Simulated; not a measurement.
# Monolayer ZrBrN: surface electronic structure

Aim: the bands that angle-resolved photoemission would see on monolayer ZrBrN, and the vacuum level.

Method: DFT, PBEsol, plane-wave PAW, default files, scalar-relativistic.

Report form: the programs' logs are mostly left out.

### Step 1. The structure

Symmetry: Pmmn, No. 59, orthorhombic system. Conventional cell: a = 3.581 Å, b = 4.116 Å, c = 8.701 Å, α = 90.00°, β = 90.00°, γ = 90.00°. Nearest to Zr lie 4 N at 2.12 Å and 2 Br at 2.85 Å. Nearest to Br lie 2 Zr at 2.85 Å. Nearest to N lie 4 Zr at 2.12 Å. Farther neighbours and most contacts between anions are not listed.

### Step 2. The crystal that the slab is cut from

The crystal itself, as given and without relaxation, is the reference for what the surface changes.

The input, input.yaml:

```yaml
crystal:
  lattice:
    - [3.581, 0.0, 0.0]
    - [0.0, 4.116, 0.0]
    - [0.0, 0.0, 8.701]
  atoms:
    - { symbol: Zr, position: [0.5, 0.0, 0.905] }
    - { symbol: Zr, position: [0.0, 0.5, 0.095] }
    - { symbol: Br, position: [0.0, 0.0, 0.65] }
    - { symbol: Br, position: [0.5, 0.5, 0.35] }
    - { symbol: "N", position: [0.0, 0.0, 0.035] }
    - { symbol: "N", position: [0.5, 0.5, 0.965] }
kpoints:
  mp_grid: { grid: [6, 6, 4] }
scf:
  occupations: { method: fermi_dirac, width: 0.02 }
  n_extra_bands: 4
hamiltonian:
  xc: pbesol
  pseudopotentials: { kind: paw }
output:
  forces: true
  stress: true
```

The run is started by

```console
$ dft run input.yaml --threads 2 --pin off --max-ram 4096MiB --backend cpu --events-out ev --progress --plain --runs-dir out
```

The job ended after 5.1 s (2 threads of Arm Neoverse V1, shared host; peak memory 0.45 GiB; 10 s of CPU time).

This step gave:

```yaml
free_energy: -14497.1798 eV
fermi_energy: 6.851 eV
gap_by_band_count: 1.543 eV
symmetry_operations: 8
pressure: -0.5075 GPa
```

Forces of up to 1.75 eV/Å remain, so this geometry is not at rest at this level.

### Step 3. Relaxation

System of this step: ZrBrN. The cell holds 6 atoms: 2 Br, 2 Zr and 2 N. Cell: a = 3.581 Å, b = 4.116 Å, c = 21.091 Å, α = 90.0°, β = 90.0°, γ = 90.0°. It derives from ZrBrN. How the cell was made: sheets cut from a layered crystal; 1 sheet. Regions: L1, 1 atom (1 Br); L2, 1 atom (1 Zr); L3, 1 atom (1 N); in, 2 atoms (1 N and 1 Zr); rest, 1 atom (1 Br). Vacuum lies along c.

The cut or typed positions aren't at rest, and spectra shift with geometry, so the relaxation comes first. A dispersion term is on.

The input, input.yaml:

```yaml
crystal:
  lattice:
    - [3.581, 0.0, 0.0]
    - [0.0, 4.116, 0.0]
    - [0.0, 0.0, 21.0907]
  atoms:
    - { symbol: Br, position: [0.5, 0.5, 0.644393026] }
    - { symbol: Zr, position: [0.0, 0.5, 0.539192393] }
    - { symbol: "N", position: [0.0, 0.0, 0.514439303] }
    - { symbol: "N", position: [0.5, 0.5, 0.485560697] }
    - { symbol: Zr, position: [0.5, 0.0, 0.460807607] }
    - { symbol: Br, position: [0.0, 0.0, 0.355606974] }
kpoints:
  mp_grid: { grid: [6, 6, 1] }
scf:
  occupations: { method: fermi_dirac, width: 0.02 }
  n_extra_bands: 8
hamiltonian:
  xc: pbesol
  pseudopotentials: { kind: paw }
  dispersion: d3bj
output:
  forces: true
  write_potential: true
  volumetric_format: []
relax:
  f_tol: 0.03
  max_steps: 45
  cell: { fix: [c, alpha, beta] }
```

It took 28 s on 2 threads; peak memory 0.6 GiB.

Step by step:

| step | energy less that of the first step (eV) | largest force component (eV/Å) | pressure (GPa) | volume (Å³) |
| --- | --- | --- | --- | --- |
| 1 | 0.0000 | 1.7359 | -0.82 | 310.86 |
| 2 | -0.0562 | 1.6302 | 0.63 | 307.28 |
| 3 | -0.2062 | 0.1694 | -0.28 | 307.34 |
| 4 | -0.2102 | 0.0305 | -0.06 | 306.87 |
| 5 | -0.2106 | 0.0105 | -0.01 | 306.46 |
| 6* | -0.2089 | 0.0104 | -0.02 | 306.46 |

Relaxation steps marked * repeat the geometry before them on a plane-wave basis chosen anew for their cell, so energy and pressure can jump there.

The run keeps the 8 symmetry operations that it works with, so distortions that break them were not tested.

| cell as run | before | after | change |
| --- | --- | --- | --- |
| a (Å) | 3.581 | 3.565 | -0.5 % |
| b (Å) | 4.116 | 4.076 | -1.0 % |

The atoms that moved most (Å, along periodic axes as changes of fractional coordinates times the final cell, across vacuum about the mean position):

| atom | dx | dy | dz | length |
| --- | --- | --- | --- | --- |
| Br6 | 0.000 | 0.000 | 0.091 | 0.091 |
| Br1 | 0.000 | 0.000 | -0.091 | 0.091 |
| Zr5 | 0.000 | 0.000 | -0.055 | 0.055 |
| Zr2 | 0.000 | 0.000 | 0.055 | 0.055 |
| N4 | 0.000 | 0.000 | 0.020 | 0.020 |
| N3 | 0.000 | 0.000 | -0.020 | 0.020 |

Final coordinates:

```xyz
6
Lattice="3.5645 0.0000 0.0000 0.0000 4.0765 0.0000 0.0000 0.0000 21.0907" Properties=species:S:1:pos:R:3
Br    1.7823    2.0382   13.4996
Zr    0.0000    2.0382   11.4266
N     0.0000    0.0000   10.8302
N     1.7823    2.0382   10.2605
Zr    1.7823    0.0000    9.6641
Br    0.0000    0.0000    7.5911
```

A gap read on the k-mesh alone can miss the band edges.

Numbers from this step:

- free energy: -14498.5599 eV
- Fermi energy: -0.1292 eV
- pressure: -0.02058 GPa
- gap on the k-mesh: 1.793 eV
- ionisation potential, upper face: 6.349 eV
- upper vacuum level less the lowest empty level (Kohn–Sham affinity): 4.556 eV
- ionisation potential, lower face: 6.349 eV

The relaxation ends with a largest force component of 0.010 eV/Å.

### Step 4. Bands by layer

The main run: bands along the zone's path, the projected DOS and the planar potential.

The input, input.yaml:

```yaml
crystal:
  lattice:
    - [3.5645068241, 0.0, 0.0]
    - [0.0, 4.0764933241, 0.0]
    - [0.0, 0.0, 21.0907]
  atoms:
    - { symbol: Br, position: [0.5, 0.5, 0.6400741031] }
    - { symbol: Zr, position: [0.0, 0.5, 0.5417856184] }
    - { symbol: "N", position: [0.0, 0.0, 0.5135060116] }
    - { symbol: "N", position: [0.5, 0.5, 0.4864939884] }
    - { symbol: Zr, position: [0.5, 0.0, 0.4582143816] }
    - { symbol: Br, position: [0.0, 0.0, 0.3599258969] }
kpoints:
  mp_grid: { grid: [8, 6, 1] }
scf:
  occupations: { method: fermi_dirac, width: 0.02 }
  n_extra_bands: 8
hamiltonian:
  xc: pbesol
  pseudopotentials: { kind: paw }
output:
  forces: true
  write_potential: true
  volumetric_format: []
  efg: { contact_densities: true }
  dos:
    projected: true
    de: 0.05
    e_range: [-30, 12]
    method: { smearing: { sigma: 0.12, scheme: gaussian } }
  eigenstates:
    kpoints:
      - [0.5, 0.0, 0.0]
      - [0.45833333, 0.0, 0.0]
      - [0.41666667, 0.0, 0.0]
      - [0.375, 0.0, 0.0]
      - [0.33333333, 0.0, 0.0]
      - [0.29166667, 0.0, 0.0]
      # [... 40 more points ...]
      - [0.5, 0.08333333, 0.0]
      - [0.5, 0.04166667, 0.0]
    e_range: [-8.0, 6.0]
    unfold:
      supercell_matrix: [[1, 0, 0], [0, 1, 0], [0, 0, 1]]
      layers:
        axis: 3
        edges: [0.16595, 0.441211, 0.473184, 0.526816, 0.558789, 0.83405]
```

Wall time 23 s (2 threads); peak memory 0.68 GiB.

Numbers from this step:

| Item | Value |
| --- | --- |
| free energy | -14497.3592 eV |
| Fermi energy | -0.1290 eV |
| gap on the k-mesh | 1.794 eV |
| zero of energy | valence-band maximum |
| share of occupied states in no projected shell | 0.004 of the occupied states in the window |
| ionisation potential, upper face | 6.350 eV |
| upper vacuum level less the lowest empty level (Kohn–Sham affinity) | 4.555 eV |
| ionisation potential, lower face | 6.350 eV |

A(k,E), total over k along the path and E. Zero: valence-band maximum.

Ten even steps from '0' (0.04 eV⁻¹) to '9' (5.90 eV⁻¹), each cell a mean:
```
333456433320000000122454322223
443223444332211124333333421024
334443333322356631000000134653
764444322344443344444333457877
112210122235544444445666542111
000012000110001110111000000000
000000122100000000000000000000
000000000000000000000000000000
000000000000000000000000000000
000000111100000000000000000000
011012333331000000000000023210
876543333446544421111002433688
223457755543444576577776444212
123456666555321137633454322111
763342212245565442578778776667
789732222223457667776444456787
454565555555567885211122233444
100012222111221112443212343211
000000011111000000012333100000
000000000000000000000000000000
000000000000000000000000000000
000000000000000000000000000000
```
Columns: k along the path (Å⁻¹) from 0 to 3.30 (not evenly spaced); rows upwards: E (eV) from -6.80 to 5.49.

A(k,E), top over k along the path and E. Zero: valence-band maximum.

Values in eV⁻¹, 12 rows by 16 columns, each cell a mean:
```
0.52 0.50 0.73 0.79 0.65 0.48 0.16 0.08 0.11 0.28 0.32 0.47 0.53 0.39 0.28 0.44
0.50 0.48 0.55 0.43 0.38 0.42 0.40 0.57 0.56 0.33 0.23 0.15 0.15 0.34 0.67 0.60
0.20 0.24 0.16 0.30 0.40 0.43 0.55 0.44 0.42 0.49 0.54 0.57 0.57 0.50 0.26 0.18
0.03 0.03 0.04 0.09 0.09 0.06 0.04 0.05 0.05 0.05 0.05 0.04 0.04 0.04 0.03 0.03
0.03 0.03 0.03 0.04 0.05 0.04 0.03 0.03 0.03 0.03 0.03 0.02 0.02 0.03 0.03 0.03
0.12 0.12 0.14 0.24 0.31 0.21 0.14 0.13 0.09 0.05 0.05 0.04 0.04 0.07 0.10 0.11
0.87 0.96 0.99 1.19 1.14 1.02 1.00 1.10 1.11 0.66 0.61 0.53 0.50 0.68 0.82 0.85
0.59 0.49 1.11 0.99 0.98 1.15 1.09 0.79 0.82 1.25 0.92 1.20 1.28 0.94 0.72 0.66
0.90 1.24 0.51 0.33 0.32 0.37 0.50 0.69 0.69 0.76 1.18 0.93 0.84 0.89 0.81 0.77
0.44 0.14 0.23 0.24 0.22 0.21 0.23 0.26 0.25 0.22 0.19 0.21 0.23 0.32 0.47 0.52
0.03 0.03 0.03 0.03 0.04 0.04 0.04 0.03 0.03 0.03 0.04 0.07 0.07 0.04 0.04 0.03
0.01 0.01 0.01 0.01 0.01 0.01 0.01 0.01 0.01 0.01 0.01 0.01 0.02 0.01 0.01 0.01
```
Columns: k along the path (Å⁻¹) from 0 to 3.30 (not evenly spaced); rows upwards: E (eV) from -6.80 to 5.49.

A(k,E), middle over k along the path and E. Zero: valence-band maximum.

Ten even steps from '0' (0.01 eV⁻¹) to '9' (2.15 eV⁻¹), each cell a mean:
```
222222211100000000111333222222
433222221121110022222222210013
223222112211234421000000012442
543333211233332233333333346655
011210111124332233334565542100
000011000110000000010000000000
000000111100000000000000000000
000000000000000000000000000000
000000000000000000000000000000
000000133100000000000000000000
000013333441000000000000034210
654443211124211100000002543576
223333111111222233355665211011
123432333212210012222332110011
553111111233331111244444443345
877643222334579976642212235898
223577777766678996210011123322
000012211112221114664222453100
000000000111000000013454200000
000000000000000000000000000000
000000000000000000000000000000
000000000000000000000000000000
```
Columns: k along the path (Å⁻¹) from 0 to 3.30 (not evenly spaced); rows upwards: E (eV) from -6.80 to 5.49.

Peaks of A(k,E) at the labelled points: for each region the eleven nearest the zero at most, each over 6 % of that point's highest, and the highest may be left out; weight and spread sum the levels within three half widths or 0.3 eV, so near peaks share levels. Peaks of the spectral function, the first 40 of 93 rows:

| point | weight on | E (eV) | A (1/eV) | weight near the peak | rms spread of levels (eV) |
| --- | --- | --- | --- | --- | --- |
| X | total | -3.88 | 4.554 | 2 | 0 |
| X | total | -3 | 9.006 | 4 | 0.004 |
| X | total | -2.5 | 5.098 | 2 | 0 |
| X | total | -1.02 | 8.008 | 4 | 0.041 |
| X | total | 3.52 | 5.575 | 4 | 0.124 |
| X | total | 3.72 | 5.614 | 4 | 0.124 |
| X | total | 4.6 | 4.57 | 2 | 0 |
| X | top | -3.88 | 1.687 | 0.768 | 0 |
| X | top | -3 | 1.479 | 0.61 | 0.003 |
| X | top | -2.5 | 1.689 | 0.725 | 0 |
| X | top | -0.98 | 2.209 | 1.052 | 0.026 |
| X | top | 3.52 | 0.88 | 0.602 | 0.123 |
| X | top | 3.72 | 0.831 | 0.602 | 0.123 |
| X | top | 4.6 | 1.004 | 0.444 | 0 |
| X | middle | -3.86 | 0.728 | 0.284 | 0 |
| X | middle | -3 | 3.891 | 1.791 | 0.004 |
| X | middle | -2.52 | 1.079 | 0.337 | 0 |
| X | middle | -1.06 | 2.661 | 1.259 | 0.021 |
| X | middle | 3.52 | 1.494 | 1.003 | 0.123 |
| X | middle | 3.72 | 1.34 | 1.003 | 0.123 |
| X | middle | 4.6 | 1.55 | 0.691 | 0 |
| Γ | total | -4.54 | 2.33 | 1 | 0 |
| Γ | total | -3.6 | 6.419 | 3 | 0.02 |
| Γ | total | -2.02 | 4.87 | 4 | 0.246 |
| Γ | total | -1.54 | 4.063 | 3 | 0.22 |
| Γ | total | -1.04 | 2.913 | 2 | 0.196 |
| Γ | total | -0.5 | 2.641 | 1 | 0 |
| Γ | total | 0 | 2.461 | 1 | 0 |
| Γ | total | 1.8 | 2.245 | 1 | 0 |
| Γ | total | 3.26 | 4.158 | 2 | 0.036 |
| Γ | total | 4.44 | 4.66 | 3 | 0.161 |
| Γ | total | 4.74 | 3.068 | 3 | 0.161 |
| Γ | top | -4.54 | 0.405 | 0.174 | 0 |
| Γ | top | -3.6 | 0.793 | 0.359 | 0.02 |
| Γ | top | -2 | 1.729 | 1.426 | 0.246 |
| Γ | top | -1.5 | 1.813 | 0.944 | 0.081 |
| Γ | top | -1.04 | 1.226 | 0.922 | 0.196 |
| Γ | top | -0.5 | 0.77 | 0.293 | 0 |
| Γ | top | -0.02 | 0.247 | 0.064 | 0 |
| Γ | top | 1.8 | 0.181 | 0.07 | 0 |

The DOS has structure finer than the step of the table below, so its rows give means over 2 eV, whole bins alone (the curve runs from -28.5 to 5.07 eV). Peaks (eV: height): total -26.6: 13.4, -26.1: 20.9, -3.5: 10.9, -1.6: 10.5; Br 4p -3.2: 3.55, -2.5: 5.09, -1.6: 7.37; N 2p -4.4: 2.14, -3.5: 4.80, -1.0: 2.56, 3.5: 0.860; Zr 4d -12.7: 0.896, -4.4: 1.25, -3.5: 3.33, 3.5: 5.70; N 2s -26.6: 0.459, -12.6: 2.97, -12.2: 3.17.

* holds the states left over by the projection beside any projected weight of its own. The DOS by E, zero at the valence-band maximum; means over each step; 7 of 9 lines; values in states/eV/cell:

| E (eV) | total | Br 4p | N 2p | Zr 4d | N 2s | Zr 5s | Zr 5p* |
| --- | --- | --- | --- | --- | --- | --- | --- |
| -26 | 6.00 | 0.0172 | 0.112 | 0.0232 | 0.0651 | 0.0207 | 0 |
| -24 | 0 | 0 | 0 | 0 | 0 | 0 | 0 |
| -22 | 0 | 0 | 0 | 0 | 0 | 0 | 0 |
| -20 | 0 | 0 | 0 | 0 | 0 | 0 | 0 |
| -18 | 0 | 0 | 0 | 0 | 0 | 0 | 0 |
| -16 | 0 | 0 | 0 | 0 | 0 | 0 | 0 |
| -14 | 2.21 | 0.00532 | 0.00274 | 0.118 | 0.141 | 0.157 | 0.0166 |
| -12 | 1.79 | 1.0e-3 | 0.00573 | 0.304 | 1.25 | 0.101 | 0.0852 |
| -10 | 0 | 0 | 0 | 0 | 0 | 0 | 0 |
| -8 | 0 | 0 | 0 | 0 | 0 | 0 | 0 |
| -6 | 2.2e-4 | 2.0e-5 | 1.1e-4 | 6.2e-5 | 0 | 2.3e-5 | 3.5e-6 |
| -4 | 4.72 | 1.18 | 1.92 | 1.34 | 0.0193 | 0.149 | 0.0880 |
| -2 | 6.26 | 3.85 | 1.46 | 0.730 | 0.0322 | 0.0669 | 0.0904 |
| 0 | 1.03 | 0.282 | 0.632 | 0.0717 | 0.00527 | 0.00796 | 0.0255 |
| 2 | 0.735 | 0.0334 | 0.0683 | 0.598 | 0.00682 | 0.00571 | 0.0208 |
| 4 | 5.11 | 0.293 | 0.528 | 3.91 | 0.0306 | 0.128 | 0.203 |

Simulated valence spectra by photon energy, shown to 13 eV, since a deeper line would dwarf them at some energies; the 100 % can be that line's tail at the edge; this run's widths, added to any smearing of the DOS itself: Gaussian 0.3 eV, Lorentzian 0.1 eV plus 0.08 an eV of depth. Intensity against binding energy, zero at the valence-band maximum; values in % of the maximum within 13 eV:

| binding energy (eV) | 100 eV | 600 eV | 1486.7 eV | 5414.7 eV |
| --- | --- | --- | --- | --- |
| -1 | 1.61 | 1.50 | 1.49 | 1.62 |
| 0 | 7.09 | 4.32 | 3.96 | 3.89 |
| 1 | 70.9 | 53.7 | 52.2 | 51.6 |
| 2 | 70.0 | 73.8 | 72.8 | 72.1 |
| 3 | 73.4 | 71.8 | 64.3 | 58.0 |
| 4 | 42.9 | 35.8 | 29.4 | 24.9 |
| 5 | 9.04 | 7.29 | 6.08 | 5.56 |
| 6 | 2.65 | 2.43 | 2.30 | 2.58 |
| 7 | 1.88 | 1.80 | 1.82 | 2.30 |
| 8 | 1.87 | 1.77 | 1.85 | 2.52 |
| 9 | 2.34 | 2.13 | 2.22 | 3.14 |
| 10 | 3.64 | 3.14 | 3.15 | 4.48 |
| 11 | 7.84 | 6.34 | 5.90 | 7.91 |
| 12 | 28.2 | 21.8 | 18.3 | 21.1 |

Maxima picked by a test of local sharpness, so broad peaks and shoulders can be missing; peaks within 0.45 eV of a curve's cut are left out. Valence peaks, by row:

| photon energy (eV) | binding energy (eV) | height (% of the maximum within 13 eV) | main shell | its share (%) |
| --- | --- | --- | --- | --- |
| 100 | 26.25 | 27.67 | Zr 4p | 91.56 |
| 100 | 13.95 | 58.57 | Br 4s | 87.59 |
| 100 | 3.403 | 84.51 | N 2p | 53.99 |
| 100 | 2.603 | 69.52 | Br 4p | 62.65 |
| 100 | 1.503 | 100 | Br 4p | 65.32 |
| 600 | 26.25 | 99.12 | Zr 4p | 98.76 |
| 600 | 13.95 | 42.57 | Br 4s | 81.9 |
| 600 | 12.75 | 32.29 | N 2s | 52.79 |
| 600 | 3.303 | 77.71 | Br 4p | 51.95 |
| 600 | 2.553 | 76.58 | Br 4p | 74.07 |
| 600 | 1.603 | 100 | Br 4p | 84.81 |
| 1487 | 26.25 | 139.6 | Zr 4p | 99.28 |
| 1487 | 13.95 | 51.01 | Br 4s | 87.67 |
| 1487 | 3.253 | 66.93 | Br 4p | 65.86 |
| 1487 | 2.553 | 73.79 | Br 4p | 82.03 |
| 1487 | 1.603 | 100 | Br 4p | 90.51 |
| 5415 | 26.25 | 193.1 | Zr 4p | 99.43 |
| 5415 | 13.95 | 101.9 | Br 4s | 94.12 |
| 5415 | 3.203 | 58.23 | Br 4p | 80.2 |
| 5415 | 2.503 | 71.89 | Br 4p | 88.31 |
| 5415 | 1.603 | 100 | Br 4p | 94.48 |

From the valence-band maximum. Table of planar mean, electrostatic potential by z:

z (Å), planar mean, electrostatic potential (eV) and a bar from the least value:
```
      0.0        6.3 ##############################
      0.5        6.3 ##############################
      1.0        6.3 ##############################
      1.5        6.3 ##############################
      2.0        6.3 ##############################
      2.5        6.3 ##############################
      3.0        6.3 ##############################
      3.5        6.3 ##############################
      4.0        6.3 ##############################
      4.5        6.3 ##############################
      5.0        6.3 ##############################
      5.5        6.3 ##############################
      6.0        6.1 ##############################
      6.5        5.2 ############################
      7.0        0.3 ####################
      7.5       -5.5 ##########
      8.0       -3.3 ##############
      8.5        1.4 ######################
      9.0       -2.4 ###############
      9.5       -8.9 ####
     10.0      -11.5 
     10.5      -10.4 ##
     11.0      -11.3 
     11.5       -9.7 ###
     12.0       -3.7 #############
     12.5        1.2 #####################
     13.0       -2.3 ################
     13.5       -5.7 ##########
     14.0       -1.1 #################
     14.5        4.9 ############################
     15.0        6.0 #############################
     15.5        6.3 ##############################
     16.0        6.3 ##############################
     16.5        6.3 ##############################
     17.0        6.3 ##############################
     17.5        6.3 ##############################
     18.0        6.3 ##############################
     18.5        6.3 ##############################
     19.0        6.3 ##############################
     19.5        6.3 ##############################
     20.0        6.3 ##############################
     20.5        6.3 ##############################
```

The intensity has structure finer than the step of the table below, so its rows give means over 2 eV, whole bins alone (the curve runs from -28.5 to 1.47 eV). Peaks (eV: height): Br K-beta valence -1.9: 100.0; Br K-beta valence, E along x -2.6: 92.4; Br K-beta valence, E along y -1.6: 120; Br K-beta valence, E along z -2.2: 98.2; Br L3-N1 -13.9: 99.8.

Shapes are the site's partial DOS without matrix elements, which overweights lines from ligand s bands. Intensity against emission energy less the core level's binding energy, zero at the valence-band maximum; means over each step; 7 of 10 lines; values in % of the unpolarised maximum:

| emission energy less the core level's binding energy (eV) | Br K-beta valence | Br K-beta valence, E along x | Br K-beta valence, E along y | Br K-beta valence, E along z | Br L3-N1 | Zr L-beta2 | N K |
| --- | --- | --- | --- | --- | --- | --- | --- |
| -26 | 0.648 | 0.717 | 0.442 | 0.786 | 1.07 | 1.15 | 1.81 |
| -24 | 0.630 | 0.671 | 0.511 | 0.709 | 1.33 | 0.886 | 0.530 |
| -22 | 0.669 | 0.689 | 0.608 | 0.710 | 1.98 | 0.899 | 0.193 |
| -20 | 0.791 | 0.806 | 0.745 | 0.820 | 3.47 | 1.20 | 0.124 |
| -18 | 0.992 | 1.01 | 0.941 | 1.02 | 7.67 | 1.97 | 0.112 |
| -16 | 1.32 | 1.36 | 1.23 | 1.36 | 27.3 | 4.45 | 0.132 |
| -14 | 1.83 | 1.91 | 1.68 | 1.91 | 82.8 | 12.9 | 0.246 |
| -12 | 2.59 | 2.67 | 2.39 | 2.70 | 29.7 | 15.6 | 0.341 |
| -10 | 4.05 | 4.22 | 3.69 | 4.23 | 8.15 | 6.93 | 0.352 |
| -8 | 7.45 | 7.94 | 6.49 | 7.90 | 3.68 | 7.23 | 0.715 |
| -6 | 18.0 | 20.0 | 14.4 | 19.7 | 2.39 | 19.9 | 3.38 |
| -4 | 55.6 | 62.6 | 43.7 | 60.5 | 3.37 | 77.7 | 58.5 |
| -2 | 93.8 | 84.6 | 106 | 91.0 | 2.86 | 66.0 | 53.2 |
| 0 | 46.0 | 39.6 | 58.9 | 39.7 | 1.05 | 20.2 | 24.1 |

[end of part 1 of 2]

[Logs are printed without paths, hosts, clocks, repeated set-up lines and the standing remarks that a program may print on its own settings, such as how far it seeks lower states.]

[Hosts, paths, dates, database ids (printed as entryN), source tags and the programs' standing remarks are cut or masked in the printed files.]

[Maps of the electrostatic potential energy from the program leave out the sawtooth potential of an applied field or a dipole correction, so their vacuum need not be flat; work functions include it.]
